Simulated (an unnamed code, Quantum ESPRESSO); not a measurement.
# BP (P6_3mc): Raman and infrared activity, part 2 of 3

Aim: Raman and infrared lines of BP (P6_3mc).

Quantum ESPRESSO 8.0 development, patched; DFT LDA, scalar-relativistic, plane waves, PseudoDojo norm-conserving pseudopotentials.

So far. Step 2 (A probe with smearing): A gap of 0.93 eV opens on this mesh, so the crystal is taken as an insulator; the start stands at -5.0 GPa. Step 4 (Ground state): The cell stands at -0.014 GPa, close enough for phonons. The relaxed cell has a = 3.156, c = 5.237 Å (conventional setting).

### Step 5. Linear response at Γ

At q = 0 one unit cell holds all displacements; symmetry groups them into irreducible representations that are solved one by one. The response to a field gives ε∞ and the Born charges, which polar modes need. Third-order response adds the Raman tensors.

Input file ph.in:

```
phonons
&INPUTPH
  prefix = 'x'
  outdir = './tmp'
  fildyn = 'g.dyn'
  tr2_ph = 1.0d-18
  epsil  = .true.
  lraman = .true.
  elop   = .true.
/
0.000000000000 0.000000000000 0.000000000000
```

On the command line:

```bash
OMP_NUM_THREADS=1 mpirun -n 8 ph.x -nk 8 -in ph.in > ph.out
```

What it wrote:

```text
[banners, grids, parts of the stress and lines that vanish by symmetry left out]
[banner, memory and clock lines left out]
Program PHONON v.8.0dev

[...]
(   1q-points):
[...]
Exchange-correlation= PW
                           (   1   4   0   0   0   0   0)
[...]
kinetic-energy cut-off    =      76.0000  Ry
     charge density cut-off    =     304.0000  Ry
     convergence threshold     =      1.0E-18
[...]
Exchange-correlation= PW
                           (   1   4   0   0   0   0   0)
[...]
q = (   0.0000000   0.0000000   0.0000000 )
     13 Sym.Ops. (with q -> -q+G )
     G cutoff =  273.8567  (  27319 G-vectors)     FFT grid: ( 36, 36, 60)
     number of k points=    76
[...]
Mode symmetry, C_6v (6mm)  point group:
[...]
Dielectric constant
[...]
End of electric fields calculation
          Dielectric constant in cartesian axis
          (       8.961419598       0.000000001       0.000000000 )
          (       0.000000001       8.961419599      -0.000000000 )
          (       0.000000000       0.000000000       9.418876079 )
          Effective charges (d Force / dE) in cartesian axis without acoustic sum rule applied (asr)
           atom    1  B     Mean Z*:       -0.66898
      Ex  (       -0.66778       -0.00000       -0.00000 )
      Ey  (       -0.00000       -0.66778       -0.00000 )
      Ez  (        0.00000       -0.00000       -0.67138 )
           atom    2  B     Mean Z*:       -0.66898
      Ex  (       -0.66778       -0.00000       -0.00000 )
      Ey  (       -0.00000       -0.66778        0.00000 )
      Ez  (        0.00000        0.00000       -0.67138 )
           atom    3  P     Mean Z*:        0.66649
      Ex  (        0.66384       -0.00000       -0.00000 )
      Ey  (       -0.00000        0.66384       -0.00000 )
      Ez  (        0.00000        0.00000        0.67180 )
           atom    4  P     Mean Z*:        0.66649
      Ex  (        0.66384       -0.00000       -0.00000 )
      Ey  (       -0.00000        0.66384       -0.00000 )
      Ez  (        0.00000       -0.00000        0.67180 )
          Effective charges Sum: Mean:       -0.00497
[...]
Effective charges (d Force / dE) in cartesian axis with asr applied:
           atom    1  B     Mean Z*:       -0.66773
[...]
atom    2  B     Mean Z*:       -0.66773
[...]
atom    3  P     Mean Z*:        0.66773
[...]
atom    4  P     Mean Z*:        0.66773
[...]
Dielectric constant from finite-differences
          (       8.961188599       0.000000001       0.000000000 )
          (       0.000000001       8.961188601       0.000000000 )
          (       0.000000000       0.000000000       9.418586223 )
[...]
(      -0.000000000      -0.000000000       7.804515617 )
          (      -0.000000000       0.000000000       0.000000001 )
          (       7.804515617       0.000000001       0.000000000 )
          (      -0.000000000       0.000000000       0.000000001 )
          (       0.000000000      -0.000000000       7.804515618 )
          (       0.000000001       7.804515618      -0.000000000 )
          (       7.804515617       0.000000001       0.000000000 )
          (       0.000000001       7.804515618      -0.000000000 )
[...]
(       0.000000000      -0.487513147      -0.546092409 )
          (      -0.000000000      -0.546092409      -0.000000000 )
          (      -0.393726157      -0.000000000       0.000000000 )
          (      -0.000000000      -0.393726157       0.000000000 )
          (       0.000000000       0.000000000       1.919614245 )
[...]
Representation #   1 mode #   1
[...]
End of self-consistent calculation
     Convergence has been achieved
     Representation #   2 mode #   2
[...]
End of self-consistent calculation
     Convergence has been achieved
     Representation #   3 mode #   3
[...]
End of self-consistent calculation
     Convergence has been achieved
     Representation #   4 mode #   4
[...]
End of self-consistent calculation
     Convergence has been achieved
     Representation #   5 modes #   5   6
[...]
End of self-consistent calculation
     Convergence has been achieved
     Representation #   6 modes #   7   8
[...]
End of self-consistent calculation
     Convergence has been achieved
     Representation #   7 modes #   9  10
[...]
End of self-consistent calculation
     Convergence has been achieved
     Representation #   8 modes #  11  12
[...]
End of self-consistent calculation
     Convergence has been achieved
[...]
Dielectric constant in cartesian axis
          (       8.961419598       0.000000001       0.000000000 )
          (       0.000000001       8.961419599      -0.000000000 )
          (       0.000000000       0.000000000       9.418876079 )
          Effective charges (d Force / dE) in cartesian axis without acoustic sum rule applied (asr)
           atom    1  B     Mean Z*:       -0.66898
      Ex  (       -0.66778       -0.00000       -0.00000 )
      Ey  (       -0.00000       -0.66778       -0.00000 )
      Ez  (        0.00000       -0.00000       -0.67138 )
           atom    2  B     Mean Z*:       -0.66898
      Ex  (       -0.66778       -0.00000       -0.00000 )
      Ey  (       -0.00000       -0.66778        0.00000 )
      Ez  (        0.00000        0.00000       -0.67138 )
           atom    3  P     Mean Z*:        0.66649
      Ex  (        0.66384       -0.00000       -0.00000 )
      Ey  (       -0.00000        0.66384       -0.00000 )
      Ez  (        0.00000        0.00000        0.67180 )
           atom    4  P     Mean Z*:        0.66649
      Ex  (        0.66384       -0.00000       -0.00000 )
      Ey  (       -0.00000        0.66384       -0.00000 )
      Ez  (        0.00000       -0.00000        0.67180 )
          Effective charges Sum: Mean:       -0.00497
[...]
Effective charges (d Force / dE) in cartesian axis with asr applied:
           atom    1  B     Mean Z*:       -0.66773
[...]
atom    2  B     Mean Z*:       -0.66773
[...]
atom    3  P     Mean Z*:        0.66773
[...]
atom    4  P     Mean Z*:        0.66773
[...]
q = (    0.000000000   0.000000000   0.000000000 )
[...]
freq (    1) =      -0.017786 [THz] =      -0.593293 [cm-1]
     freq (    2) =      -0.006542 [THz] =      -0.218206 [cm-1]
     freq (    3) =      -0.006542 [THz] =      -0.218206 [cm-1]
     freq (    4) =       6.422865 [THz] =     214.243722 [cm-1]
     freq (    5) =       6.422865 [THz] =     214.243722 [cm-1]
     freq (    6) =      15.582777 [THz] =     519.785504 [cm-1]
     freq (    7) =      23.251462 [THz] =     775.585293 [cm-1]
     freq (    8) =      23.387789 [THz] =     780.132678 [cm-1]
     freq (    9) =      23.387789 [THz] =     780.132678 [cm-1]
     freq (   10) =      24.208911 [THz] =     807.522356 [cm-1]
     freq (   11) =      24.525936 [THz] =     818.097173 [cm-1]
     freq (   12) =      24.525936 [THz] =     818.097173 [cm-1]
[...]
Mode symmetry, C_6v (6mm)  point group:
     freq (   1-   1) =         -0.6  [cm-1]   --> A_1             I+R
     freq (   2-   3) =         -0.2  [cm-1]   --> E_1             I+R
     freq (   4-   5) =        214.2  [cm-1]   --> E_2             R
     freq (   6-   6) =        519.8  [cm-1]   --> B_1
     freq (   7-   7) =        775.6  [cm-1]   --> B_1
     freq (   8-   9) =        780.1  [cm-1]   --> E_2             R
     freq (  10-  10) =        807.5  [cm-1]   --> A_1             I+R
     freq (  11-  12) =        818.1  [cm-1]   --> E_1             I+R
```

Read from the output:

- miss of the charge sum rule: 0.007880 e
- largest acoustic frequency at the zone centre before the sum rule: -0.59 cm⁻¹
- highest optical zone-centre mode (no LO-TO term): 818.1 cm⁻¹
- lowest optical zone-centre mode: 214.2 cm⁻¹
- mean high-frequency dielectric constant: 9.114
- largest Born charge in size (third of the trace): 0.669 e

Born charge (rows field, columns displacement), before the sum rule (e), principal values of the symmetric part by kind of site:

```
atom  atoms with these values      low   middle     high     mean
  B1                        2  -0.6714  -0.6678  -0.6678  -0.6690
  P3                        2   0.6638   0.6638   0.6718   0.6665
```

In full for B1:

```
-0.6678  0.0000  0.0000
 0.0000 -0.6678  0.0000
 0.0000  0.0000 -0.6714
```

High-frequency dielectric tensor:

```
8.96 0.00 0.00
0.00 8.96 0.00
0.00 0.00 9.42
```

The acoustic modes at Γ come out as far as 0.6 cm⁻¹ from zero, where they should vanish, a small numerical error; the Born charges miss their sum rule by 0.0079 e, which is good.

### Step 6. Modes with the sum rule

A rigid shift of the crystal must cost nothing, but grids and finite bases break this; the acoustic sum rule is imposed before the matrix is diagonalised again. With Born charges the intensities follow, and the static dielectric tensor.

Input file dynmat.in:

```
&INPUT
  fildyn = 'g.dyn'
  asr    = 'crystal'
  fileig = 'dynmat.eig'
  lperm  = .true.
/
```

On the command line:

```bash
dynmat.x -in dynmat.in > dynmat.out
```

What it wrote:

```text
[banner, memory and clock lines left out]
Program DYNMAT v.8.0dev

     Reading Dynamical Matrix from file g.dyn
     ...Force constants read
     ...epsilon and Z* read
     ...Raman cross sections read
     Acoustic Sum Rule: || Z*(ASR) - Z*(orig)|| =    5.587162E-03
     Acoustic Sum Rule: ||dyn(ASR) - dyn(orig)||=    7.257754E-07
     A direction for q was not specified:TO-LO splitting will be absent

     Polarizability (A^3 units)
     multiply by 0.269932 for Clausius-Mossotti correction (not under assume_isolated = 'mt')
        28.615376    0.000000    0.000000
         0.000000   28.615376    0.000000
         0.000000   -0.000000   30.259592

     IR activities are in (D/A)^2/amu units
     Raman activities are in A^4/amu units
     multiply Raman by 0.005309 for Clausius-Mossotti correction (not under assume_isolated = 'mt')

# mode   [cm-1]    [THz]      IR          Raman   depol.fact
    1     -0.00   -0.0000    0.0000         0.0001    0.7285
    2     -0.00   -0.0000    0.0000         0.0001    0.7450
    3     -0.00   -0.0000    0.0000         0.0004    0.1909
    4    214.24    6.4229    0.0000         1.6534    0.7500
    5    214.24    6.4229    0.0000         1.6534    0.7500
    6    519.79   15.5828    0.0000         0.0000    0.5840
    7    775.59   23.2515    0.0000         0.0000    0.7467
    8    780.13   23.3878    0.0000       104.5371    0.7500
    9    780.13   23.3878    0.0000       104.5371    0.7500
   10    807.52   24.2089    2.5971       505.5234    0.5783
   11    818.10   24.5259    2.5526        71.8379    0.7500
   12    818.10   24.5259    2.5526        71.8379    0.7500

Electronic dielectric permittivity tensor (relative, adimensional)
         8.961420    0.000000    0.000000
         0.000000    8.961420    0.000000
         0.000000   -0.000000    9.418876

 ... with zone-center polar mode contributions
         9.141517    0.000000   -0.000000
         0.000000    9.141517   -0.000000
        -0.000000   -0.000000    9.606945

)
[end of the log left out, with the tail of the file of modes that dynmat.x writes under the same name]
```

This step gave:

- mean static dielectric constant: 9.297

Unit eigenvectors of the mass-weighted matrix after the sum rule; no LO-TO term. The modes at Γ (shares of kinetic energy by element, %):

| mode | frequency (cm⁻¹) | symmetry | B % | P % |
| --- | --- | --- | --- | --- |
| 1 | 0.0 | acoustic | 26 | 74 |
| 2 | 0.0 | acoustic | 26 | 74 |
| 3 | 0.0 | acoustic | 26 | 74 |
| 4 | 214.2 | E2 | 24 | 76 |
| 5 | 214.2 | E2 | 24 | 76 |
| 6 | 519.8 | B1 | 0 | 100 |
| 7 | 775.6 | B1 | 100 | 0 |
| 8 | 780.1 | E2 | 76 | 24 |
| 9 | 780.1 | E2 | 76 | 24 |
| 10 | 807.5 | A1 | 74 | 26 |
| 11 | 818.1 | E1 | 74 | 26 |
| 12 | 818.1 | E1 | 74 | 26 |

Displacements in mode 5 (214.2 cm⁻¹), the largest set to 1:
```
B1   0.31 -0.94  0.00
B2  -0.31  0.94  0.00
P3  -0.32  1.00  0.00
P4   0.32 -1.00  0.00
```

Displacements in mode 9 (780.1 cm⁻¹), the largest set to 1:
```
B1  -0.29  1.00  0.00
B2   0.29 -1.00  0.00
P3  -0.10  0.33  0.00
P4   0.10 -0.33  0.00
```

Degenerate modes summed, no LO-TO term. Lines of the infrared spectrum (strongest = 100):

```csv
position (cm⁻¹),lines merged,label,"IR intensity, relative"
214,2,E2,0.0
520,1,B1,0.0
776,1,B1,0.0
780,2,E2,0.0
808,1,A1,51
818,2,E1,100
```

Degenerate modes summed. Lines of the Raman spectrum (strongest = 100):

```csv
position (cm⁻¹),lines merged,label,"Raman activity, relative"
214,2,E2,0.7
520,1,B1,0.0
776,1,B1,0.0
780,2,E2,41
808,1,A1,100
818,2,E1,28
```

Static dielectric tensor (ions relaxed, fixed cell):

```
9.14 0.00 0.00
0.00 9.14 0.00
0.00 0.00 9.61
```

The rule moves no optical mode by more than 0.1 cm⁻¹.

### Step 7. Sum rules set otherwise: a sum rule for molecules or wires on a crystal

This rule also removes rotations, which suits molecules and not a crystal; it is tried to see the harm.

Input file dynmat.in:

```
&INPUT
  fildyn = 'g.dyn'
  asr    = 'zero-dim'
  fileig = 'dynmat.eig'
  lperm  = .true.
/
```

On the command line:

```bash
dynmat.x -in dynmat.in > dynmat.out
```

What it wrote:

```text
[banner, memory and clock lines left out]
Program DYNMAT v.8.0dev

     Reading Dynamical Matrix from file g.dyn
     ...Force constants read
     ...epsilon and Z* read
     ...Raman cross sections read
     Warning: this looks like a crystal, not a molecule in a box: use asr = 'crystal'
     Acoustic Sum Rule: || Z*(ASR) - Z*(orig)|| =    5.587162E-03
     Acoustic Sum Rule: ||dyn(ASR) - dyn(orig)||=    1.317331E+00
     Message from routine dynmat:
     WARNING: the charges keep any dipole. Ignore the strengths of the modes set to zero; with q typed a rigid rotation may get a frequency
     A direction for q was not specified:TO-LO splitting will be absent

     Polarizability (A^3 units)
     multiply by 0.269932 for Clausius-Mossotti correction (not under assume_isolated = 'mt')
        28.615376    0.000000    0.000000
         0.000000   28.615376    0.000000
         0.000000   -0.000000   30.259592

     IR activities are in (D/A)^2/amu units
     Raman activities are in A^4/amu units
     multiply Raman by 0.005309 for Clausius-Mossotti correction (not under assume_isolated = 'mt')

# mode   [cm-1]    [THz]      IR          Raman   depol.fact
    1     -0.00   -0.0000    1.4181        55.1177    0.7500
    2     -0.00   -0.0000    0.3794        34.3428    0.7500
    3     -0.00   -0.0000    0.1749        54.8654    0.7500
    4     -0.00   -0.0000    0.0208         5.8965    0.7500
    5      0.00    0.0000    0.0069         1.9091    0.7500
    6      0.00    0.0000    1.1251        37.7194    0.7500
    7    228.71    6.8564    0.0831        15.5625    0.7500
    8    245.55    7.3613    0.0000        39.2696    0.7500
    9    554.47   16.6226    0.1560        17.9977    0.7500
   10    781.44   23.4268    0.0165        21.1126    0.7500
   11    807.52   24.2089    2.5971       505.5234    0.5783
   12    807.56   24.2102    1.7244        72.2640    0.7500

Electronic dielectric permittivity tensor (relative, adimensional)
         8.961420    0.000000    0.000000
         0.000000    8.961420    0.000000
         0.000000   -0.000000    9.418876

 ... with zone-center polar mode contributions
         9.130220   -0.097457   -0.000000
        -0.097457    9.017686    0.000000
        -0.000000    0.000000    9.606945

[end of the log left out, with the tail of the file of modes that dynmat.x writes under the same name]
```

The run ended normally, but on settings that are not sound.

The fault: a sum rule for molecules or wires on a crystal; 3 optical modes are projected out to zero frequency, as if they were rotations.

For a crystal the rule has to be 'simple' or 'crystal'.

Zone-centre frequencies as printed; negative means imaginary. Modes:

```csv
mode,frequency (cm⁻¹)
1,0
2,0
3,0
4,0
5,0
6,0
7,228.7
8,245.6
9,554.5
10,781.4
11,807.5
12,807.6
```

### Step 8. Sum rules set otherwise (asr simple)

The rule can be imposed in more than one way; the choices should agree where the raw error is small.

Input file dynmat.in:

```
&INPUT
  fildyn = 'g.dyn'
  asr    = 'simple'
  fileig = 'dynmat.eig'
  lperm  = .true.
/
```

On the command line:

```bash
dynmat.x -in dynmat.in > dynmat.out
```

What it wrote:

```text
[banner, memory and clock lines left out]
Program DYNMAT v.8.0dev

     Reading Dynamical Matrix from file g.dyn
     ...Force constants read
     ...epsilon and Z* read
     ...Raman cross sections read
     A direction for q was not specified:TO-LO splitting will be absent

     Polarizability (A^3 units)
     multiply by 0.269932 for Clausius-Mossotti correction (not under assume_isolated = 'mt')
        28.615376    0.000000    0.000000
         0.000000   28.615376    0.000000
         0.000000   -0.000000   30.259592

     IR activities are in (D/A)^2/amu units
     Raman activities are in A^4/amu units
     multiply Raman by 0.005309 for Clausius-Mossotti correction (not under assume_isolated = 'mt')

# mode   [cm-1]    [THz]      IR          Raman   depol.fact
    1     -0.00   -0.0000    0.0000         0.0001    0.4712
    2     -0.00   -0.0000    0.0000         0.0004    0.2033
    3      0.00    0.0000    0.0000         0.0001    0.7319
    4    214.24    6.4229    0.0000         1.6534    0.7500
    5    214.24    6.4229    0.0000         1.6534    0.7500
    6    519.79   15.5828    0.0000         0.0000    0.6821
    7    775.59   23.2515    0.0000         0.0000    0.7494
    8    780.13   23.3878    0.0000       104.5371    0.7500
    9    780.13   23.3878    0.0000       104.5371    0.7500
   10    807.52   24.2089    2.5971       505.5234    0.5783
   11    818.10   24.5259    2.5526        71.8379    0.7500
   12    818.10   24.5259    2.5526        71.8379    0.7500

Electronic dielectric permittivity tensor (relative, adimensional)
         8.961420    0.000000    0.000000
         0.000000    8.961420    0.000000
         0.000000   -0.000000    9.418876

 ... with zone-center polar mode contributions
         9.141517    0.000000    0.000000
         0.000000    9.141517   -0.000000
         0.000000   -0.000000    9.606945

[end of the log left out, with the tail of the file of modes that dynmat.x writes under the same name]
```

Zone-centre frequencies as printed; negative means imaginary. Modes:

```csv
mode,frequency (cm⁻¹)
1,0
2,0
3,0
4,214.2
5,214.2
6,519.8
7,775.6
8,780.1
9,780.1
10,807.5
11,818.1
12,818.1
```

Against the first rule no mode moves by more than 0.1 cm⁻¹.

### Step 9. The LO-TO splitting (1 0 0)

A longitudinal polar mode sets up a macroscopic field that stiffens it; the term hangs on the direction from which q goes to zero.

Input file dynmat.in:

```
&INPUT
  fildyn = 'g.dyn'
  asr    = 'crystal'
  fileig = 'dynmat.eig'
  q(1)   = 1.0
  q(2)   = 0.0
  q(3)   = 0.0
/
```

On the command line:

```bash
dynmat.x -in dynmat.in > dynmat.out
```

What it wrote:

```text
[banner, memory and clock lines left out]
Program DYNMAT v.8.0dev

     Reading Dynamical Matrix from file g.dyn
     ...Force constants read
     ...epsilon and Z* read
     ...Raman cross sections read
     Acoustic Sum Rule: || Z*(ASR) - Z*(orig)|| =    5.587162E-03
     Acoustic Sum Rule: ||dyn(ASR) - dyn(orig)||=    7.257754E-07

     Polarizability (A^3 units)
     multiply by 0.269932 for Clausius-Mossotti correction (not under assume_isolated = 'mt')
        28.615376    0.000000    0.000000
         0.000000   28.615376    0.000000
         0.000000   -0.000000   30.259592

     IR activities are in (D/A)^2/amu units
     Raman activities are in A^4/amu units
     multiply Raman by 0.005309 for Clausius-Mossotti correction (not under assume_isolated = 'mt')

# mode   [cm-1]    [THz]      IR          Raman   depol.fact
    1     -0.00   -0.0000    0.0000         0.0003    0.2373
    2     -0.00   -0.0000    0.0000         0.0002    0.3021
    3      0.00    0.0000    0.0000         0.0001    0.7498
    4    214.24    6.4229    0.0000         1.6534    0.7500
    5    214.24    6.4229    0.0000         1.6534    0.7500
    6    519.79   15.5828    0.0000         0.0000    0.5843
    7    775.59   23.2515    0.0000         0.0000    0.7487
    8    780.13   23.3878    0.0000       104.5371    0.7500
    9    780.13   23.3878    0.0000       104.5371    0.7500
   10    807.52   24.2089    2.5971       505.5234    0.5783
   11    818.10   24.5259    2.5526        71.8379    0.7500
   12    826.28   24.7712    2.5526        71.8379    0.7500

[end of the log left out, with the tail of the file of modes that dynmat.x writes under the same name]
```

This step gave:

* highest mode moved by the LO-TO term: 826.3 cm⁻¹

Zone-centre frequencies as printed; negative means imaginary. Modes:

| mode | frequency (cm⁻¹) |
| --- | --- |
| 1 | 0 |
| 2 | 0 |
| 3 | 0 |
| 4 | 214.2 |
| 5 | 214.2 |
| 6 | 519.8 |
| 7 | 775.6 |
| 8 | 780.1 |
| 9 | 780.1 |
| 10 | 807.5 |
| 11 | 818.1 |
| 12 | 826.3 |

The field moves one mode, from 818 to 826 cm⁻¹; the others stay.

[end of part 2 of 3]

[Host names and launcher messages were left out of these logs when they were recorded.]

[Logs are printed without paths, hosts, clocks, repeated set-up lines and the standing remarks that a program may print on its own settings, such as how far it seeks lower states.]

[Hosts, paths, dates, database ids (printed as entryN), source tags and the programs' standing remarks are cut or masked in the printed files.]
